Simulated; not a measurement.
# The hydrogen interstitial H_i (4-fold void) in LaNbO4 (C2/c) at charge +1, part 2 of 2

One charge state (+1) of a hydrogen interstitial in LaNbO4 (C2/c), run in a cell of 96 host atoms with 1 H put in.

Plane-wave PAW DFT, LDA; relaxation and single points of a defect supercell at fixed charge in a uniform background.

So far. Step 2 (Relaxation, LDA): Among the atoms that came to bonding distance: O88–H97 1.03 Å (from 2.14).

### Step 3. Levels and charges at this geometry

Level of this step: plane-wave PAW DFT, LDA; single point of a charged defect supercell on the structure relaxed with LDA.

This run also reports how far each state near the gap is spread.

File qp1.point/input.yaml:

```yaml
crystal:
  checkpoint: "../qp1.relax_smeared.run"
  host: checkpoint
total_charge: 1
basis:
  ecutwfc: 420
  xc_grid: 2
hamiltonian:
  xc: lda
kpoints:
  mp_grid: { grid: [1, 1, 1] }
scf:
  occupations: { method: fermi_dirac, width: 0.01 }
  max_iter: 80
output:
  forces: true
  eigenvalues: true
  charged_corrections:
    epsilon: [[5.2, 0.0, -0.27], [0.0, 4.83, 0.0], [-0.27, 0.0, 5.0]]
    static_epsilon: [[26.35, 0.0, -8.57], [0.0, 15.08, 0.0], [-8.57, 0.0, 22.95]]
    defect_position: [0.700494, 0.524753, 0.450494]
  eigenstates: { localisation: true }
  populations: true
  band_densities: [{ bands: [v1, v1] }, { bands: [c1, c1] }]
  write_density: true
  write_potential: true
  volumetric_format: npy
checkpoint:
  write: "../qp1.point.run"
  compress: false
  write_wavefunctions: false
  write_every: 100000
```

On the command line:

```console
$ dft run input.yaml --threads 4 --pin off --max-ram 7536MiB --backend cpu --events-out ev --progress --plain --runs-dir out
```

Numbers of over 12 decimals in the logs are rounded to 6 here.

The log of the run:

```text
[...]
crystal.checkpoint: the structure is that of <dir>, a `relax` run, at its step 15: its result, under lda at a charge of 1 e; 97 atoms read, 0 with a starting moment; no density is read with it (checkpoint.read); crystal.structure_sha256 for this input is
La: projections on atomic orbitals take those of the free atom [Kr 4d10] 4f0 5s2 5p6 5d1 6s2, of charge +0.00 (hamiltonian.pseudopotentials.projection_atoms); the dataset's partial waves leave at most 1.9e-5 of an orbital's norm unspanned inside its sphere
[...]
Crystal: 97 atoms, lattice volume = 1265.155 Å³
Basis set: ecut = 420 eV, 24725 PW (Γ), exchange–correlation on 180×150×180 points (8 copies of the dense FFT grid, shifted against one another)
Bands: 481, of which v1, the nominal top of the filled ones, is band 384 counted from 1 (383 counted from 0)
Symmetry: 1 space group operations
[...]
k-points: 1
[...]
SCF iter   1: F=—  HF=-204012.123576 eV  |F-HF|=—  |Δ(HF+E_count)|=         —  Δρ=1.59e-2  dr2=3.07e0  ethr=1.77e-3  ⟨swp⟩=7.0  Hψ=1795  notcnv=0  defer=72
[...]
SCF iter  11: F=-204011.434448 eV  HF=-204011.434448 eV  |F-HF|=6.40e-10  |Δ(HF+E_count)|=   1.57e-8  Δρ=8.32e-7  dr2=8.50e-9  ethr=1.30e-11  ⟨swp⟩=8.0  Hψ=3013  notcnv=0
SCF 1 converged in 11 iterations: F = -204011.434448 eV  dr2 = 8.50e-9
[...]
SCF converged after 11 iterations
Free energy (F): -204011.434448 eV
[...]
Internal energy: -204011.434448 eV  (E = F + TS)
E sigma→0 (E₀):  -204011.434448 eV
Fermi energy:    11.146403 eV
[...]
--- Forces (eV/Å), atoms counted from 1 ---
  atom   1  La    -0.00350296     0.00052966     0.00058211
  atom   2  La     0.00025811     0.00097963     0.00145711
  [... 3 atoms left out ...]
  atom   6  La    -0.00142847     0.00108610    -0.00312970
  [... 8 atoms left out ...]
  atom  15  Nb     0.00087973     0.00083088     0.00056174
  [... 11 atoms left out ...]
  atom  27  O     -0.00011303    -0.00146593     0.00047856
  [... 7 atoms left out ...]
  atom  35  O      0.00232325     0.00261654     0.00050758
  [... 8 atoms left out ...]
  atom  44  O      0.00118226    -0.00030332     0.00061468
  [... 10 atoms left out ...]
  atom  55  La    -0.00120896    -0.00101488    -0.00065632
  [... 23 atoms left out ...]
  atom  79  O      0.00303392    -0.00173587     0.00147132
  [... 8 atoms left out ...]
  atom  88  O     -0.00305922    -0.00001292     0.00989283
  [... 6 atoms left out ...]
  atom  95  O      0.00155867     0.00159757    -0.00216174
  [... 1 atom left out ...]
  atom  97  H      0.00134603     0.00426787    -0.00812335
  max |Σ_I F_I| component: 7.41e-6 eV/Å
[...]
F Makov-Payne    = n/a  (the rows are of the electrons' constant alone; dft place-levels tells what screens the charge)
[...]
--- Band table (eV) ---
[...]
--- Löwdin populations: 97 sites ---
  site symbol       q [e]
     0     La     10.1152
     1     La     10.1197
  [... 3 atoms left out ...]
     5     La     10.1029
  [... 8 atoms left out ...]
    14     Nb     11.5346
  [... 11 atoms left out ...]
    26      O      6.5708
  [... 7 atoms left out ...]
    34      O      6.4869
  [... 8 atoms left out ...]
    43      O      6.4910
  [... 10 atoms left out ...]
    54     La     10.1025
  [... 23 atoms left out ...]
    78      O      6.5729
  [... 8 atoms left out ...]
    87      O      6.5841
  [... 6 atoms left out ...]
    94      O      6.5557
  [... 1 atom left out ...]
    96      H      0.6482
  spilling = 0.003799 (of n_electrons = 768.000000)
--- Band densities, each state counted as filled ---
  window                                       electrons  max residual (eV)  cut levels
  bands: [v1, v1]                               2.000000             1.1e-9           0
  bands: [c1, c1]                               2.000000             1.7e-4           0
```

It took 16 s on 4 threads of Intel Xeon Platinum 8488C (Sapphire Rapids), shared host; peak memory 2.1 GiB.

In the SCF lines HF is the Harris–Foulkes energy and dr2 the Hartree energy of the density residual, in eV; the loop may stop once dr2 is under the threshold and the program's other checks hold. Hψ counts applications of the Hamiltonian.

From eigenstates.tsv, first k-point; energies on the run's zero. The participation number counts the atoms that a state is spread over, of 97; bands count from 0.

| spin | band | energy (eV) | occupation | participation | largest share on | share |
| --- | --- | --- | --- | --- | --- | --- |
| both | 378 | 9.112 | 2.00 | 40.5 | O47 | 0.06 |
| both | 379 | 9.142 | 2.00 | 41.7 | O44 | 0.07 |
| both | 380 | 9.148 | 2.00 | 45.3 | O33 | 0.06 |
| both | 381 | 9.150 | 2.00 | 41.9 | O40 | 0.06 |
| both | 382 | 9.163 | 2.00 | 35.0 | O94 | 0.06 |
| both | 383 | 9.393 | 2.00 | 57.9 | O86 | 0.03 |
| both | 384 | 12.900 | 0.00 | 26.4 | Nb12 | 0.14 |
| both | 385 | 12.964 | 0.00 | 7.0 | Nb12 | 0.36 |
| both | 386 | 13.117 | 0.00 | 36.1 | Nb12 | 0.09 |
| both | 387 | 13.146 | 0.00 | 18.4 | Nb63 | 0.17 |
| both | 388 | 13.232 | 0.00 | 15.9 | Nb12 | 0.20 |

Under LDA at the zone centre alone, the highest filled state is spread over 58 of 97 atoms, and the lowest empty one, 3.51 eV above it, is spread over 26 of 97 atoms.

Valence electrons by atom (Löwdin), nearest atoms first, with the excess over far atoms of the same element, which can also hold differences between inequivalent host sites (the log counts sites from 0):

| atom | distance from the centre (Å) | electrons | excess |
| --- | --- | --- | --- |
| H97 | 1.66 | 0.648 | - |
| O88 | 2.02 | 6.584 | 0.057 |
| O35 | 2.16 | 6.487 | -0.040 |
| O27 | 2.21 | 6.571 | 0.044 |
| O79 | 2.25 | 6.573 | 0.046 |
| O95 | 2.32 | 6.556 | 0.029 |
| O44 | 2.46 | 6.491 | -0.036 |
| La55 | 2.55 | 10.103 | -0.015 |

Smooth density of the highest filled band in the bc plane at fractional x = 0.700, through the centre, with atoms of Nb and O and H within 0.45 Å of it.

Ten steps, logarithmic in the rise over the least value, from '_' (0.00 × 1e-2 Å⁻³) to '@' (2.52 × 1e-2 Å⁻³), each cell a mean:
```
____________________::::..________________________..::::..____
______________....----________________________..::==::________
__________________--==..::--::..________________::++--..----..
::____________________..==****==..________________....==##%%**
++..______..----::____..--##%%**::______..--====--..__--**@@@@
::________..==****--______..--::________..==##@@##--____..--==
____________..====::______________________..++####--____......
::____________________________________________::::..____::====
======::________......______::--....__________......____::++**
##@@##++::____..--==--::____..--==**==..____..--==--::____..::
==####++::____..==****==::______..====..____..--++**==::______
..::--::________::==++==::..__________________..==++++--..____
__________________..::::..____________________......::..______
______________....====..____________________..::..--::________
__________________==++::--==--..________________::++--..----..
::____________________::**%%%%++::__________....__....--**##**
==________::==**++--..::==%%@@%%--________--++**==::..::++####
__________::**@@@@##::____::====..________--##@@%%++..____::::
..__________--##%%**::____..::..____________--**##==____......
--____________..::::..__::==++==..______________..______::==++
==++==::______........__..==****++++==::______......____::++**
**@@%%++::....::====--..__..--==@@@@##==::__..--====--..__..--
==####++--..__::++****==..____--##%%##==::__..--**##++--..____
..::--::..______::++**==::______::----::______..==**++==..____
```
Columns run along b (11.1 Å), rows up along c (13.3 Å). Atoms in or near the plane, at fractional coordinates: Nb at (0.29, 0.42), Nb at (0.29, 0.92), O at (0.47, 0.28), O at (0.01, 0.14), O at (0.00, 0.64), Nb at (0.79, 0.42), Nb at (0.79, 0.92), O at (0.78, 0.22), O at (0.98, 0.28), O at (0.97, 0.78), O at (0.50, 0.14), O at (0.52, 0.62), H at (0.60, 0.52).

Smooth density of the lowest empty band in the bc plane at fractional x = 0.700, through the centre, with atoms of Nb and O and H within 0.45 Å of it.

Ten steps, logarithmic in the rise over the least value, from '_' (0.00 × 1e-2 Å⁻³) to '@' (2.87 × 1e-2 Å⁻³), each cell a mean:
```
______..--++##@@@@%%++--..____________..--==++====++++==::____
________::++##@@@@%%##++--..__________..==**%%##**##%%**==::__
__....____--++++##@@%%====::____________--**%%%%##@@**++==::__
::::--::__..--====****----::__::::::..____--++++--##**::....::
----====::__==****++--::::::..--------::..__::--....::..__..::
__::--====::--%%@@##::::--::____::------::____::::__..::..____
____::--==::..++##**--##%%##==..__..::--::..____..__--++++--__
______..::::____....==%%@@@@##--______....__________::++****--
..______....________..++##%%##++++--..__________....__::==++--
________________________::--::--####++::..______........______
________________________________::++++==--..____............__
________..::..........____________..--==----::::....__________
______..::==++==--==++==--::________..::==++++++++++++--::____
______..--++##%%****####++--..________..--**##########**==::__
________..==**%%##%%##++==--____________::++####%%@@##++++::__
::::::..__..==++====**==____::::::::::..__::==++==####--....--
====----::__..----......____::----------..__::==--..::..__..==
::::------::__..--::__....________::----::..__----..__....____
____..::::..________..--==--..______..::::..________--==++--__
______________________--++**==______________________::++##**--
::..__________........__--====::..________________..__::++++==
::::..________..::::::....____......______________......__....
__............__..::::......________________________......____
______..::==++++==::__________________..............__________
```
Columns run along b (11.1 Å), rows up along c (13.3 Å). Atoms in or near the plane, at fractional coordinates: Nb at (0.29, 0.42), Nb at (0.29, 0.92), O at (0.47, 0.28), O at (0.01, 0.14), O at (0.00, 0.64), Nb at (0.79, 0.42), Nb at (0.79, 0.92), O at (0.78, 0.22), O at (0.98, 0.28), O at (0.97, 0.78), O at (0.50, 0.14), O at (0.52, 0.62), H at (0.60, 0.52).

Valence density in the bc plane at fractional x = 0.700, through the centre, with atoms of Nb and O and H within 0.45 Å of it. It is the smooth field of the valence electrons, not physical close to the nuclei.

Ten even steps from '0' (0.0 e/Å³) to '9' (5.0 e/Å³), each cell a mean:
```
0000000122100000000000122100000
0000001488510000000000278730000
0000000279831000000000159962000
0000000013321221000000012321232
2000001110001364100000110000256
1000001442000122100000254100012
0000000232100000000000134200000
0000000000000000000000000000001
4200000000000014420000000000013
5410000000000015972000000000002
1100000000000001343100000000000
0000000000000000001000000000000
0000000122100000000000011100000
0000001488510000000000157630000
0000000279831000000000038962000
1000000013322332000000002432232
3000000110001365100000111000246
1000001452000012100000254100012
0000000233100000000000134200000
0000000000000001000000000000001
4200000000000124410000000000013
5520000000000014631000000000002
1110000000000000110000000000000
0000000001000000000000000100000
```
Columns run along b (11.1 Å), rows up along c (13.3 Å). Atoms in or near the plane, at fractional coordinates: Nb at (0.29, 0.42), Nb at (0.29, 0.92), O at (0.47, 0.28), O at (0.01, 0.14), O at (0.00, 0.64), Nb at (0.79, 0.42), Nb at (0.79, 0.92), O at (0.78, 0.22), O at (0.98, 0.28), O at (0.97, 0.78), O at (0.50, 0.14), O at (0.52, 0.62), H at (0.60, 0.52).

From the caveats of place-levels on the LDA run of this state at the zone centre alone, each cut to its opening words:

- charge +1: it parts from the run at its places by a charge that spreads by about 3.7 Å along one vector (1.6 Å or more is wide), by its potential at epsilon [[5.2, 0, [...]
- charge +1: its only k-point is the zone centre, where a defect's energies can be off by tenths of an eV or more
- charge +1: its displacements don't fall off away from the defect: farther atoms stand 0.02 Å off the host's places

### Step 4. Outcome

```json
{
  "charge": "+1",
  "total moment": "none, the run has no spin polarisation",
  "energy gained in the first finished relaxation of this state as set up": "9.39 eV, from the start as set up",
  "largest displacement from the places given at the start": "1.66 Å",
  "neighbours of H97": "O 1.03, O 1.55, Nb 2.35, Nb 2.40, O 2.47, O 2.50 Å",
  "highest filled state at the first k-point": "spread over 58 of 97 atoms",
  "lowest empty state at the first k-point": "3.51 eV above it, spread over 26 of 97 atoms"
}
```

In words: At charge +1 the cell relaxes by 9.39 eV from its start (a figure that depends in part on that start) in its first finished relaxation; after the last one (LDA) atoms stand up to 1.66 Å from the places given at the start; at the first k-point the highest filled state is spread over 58 of 97 atoms and the lowest empty one lies 3.51 eV above it. place-levels (LDA) holds charge +1 at 0 μB. The energy fell by 9.387 eV from the randomly displaced start; against the sites as typed, H97 ends farthest off, by 1.66 Å, once the mean shift is taken out. H97 ends 1.66 Å from where it was put, so the defect's name tells the start alone. Against a neutral run at the same places, place-levels reads the difference in charge as wide (3.65 Å where it is widest against the cell, wide from 1.60 Å); the carrier so read can be that of either run. Keep in mind: sampling at the zone centre alone can move energies of charged and open-shell states by tenths of an eV or more in cells of this size; LDA makes the gap too small and tends to spread out bound carriers; spin–orbit coupling, which can matter with heavy atoms, is left out.

[Logs are printed without paths, hosts, clocks, repeated set-up lines and the standing remarks that a program may print on its own settings, such as how far it seeks lower states.]

[Hosts, paths, dates, database ids (printed as entryN), source tags and the programs' standing remarks are cut or masked in the printed files.]

[A defect's name tells the site on which it was built; relaxed atoms can leave that site.]

[For some hosts the program warned that the k-mesh of the response run may be too coarse for force constants and the static dielectric constant; such warnings are not shown here.]
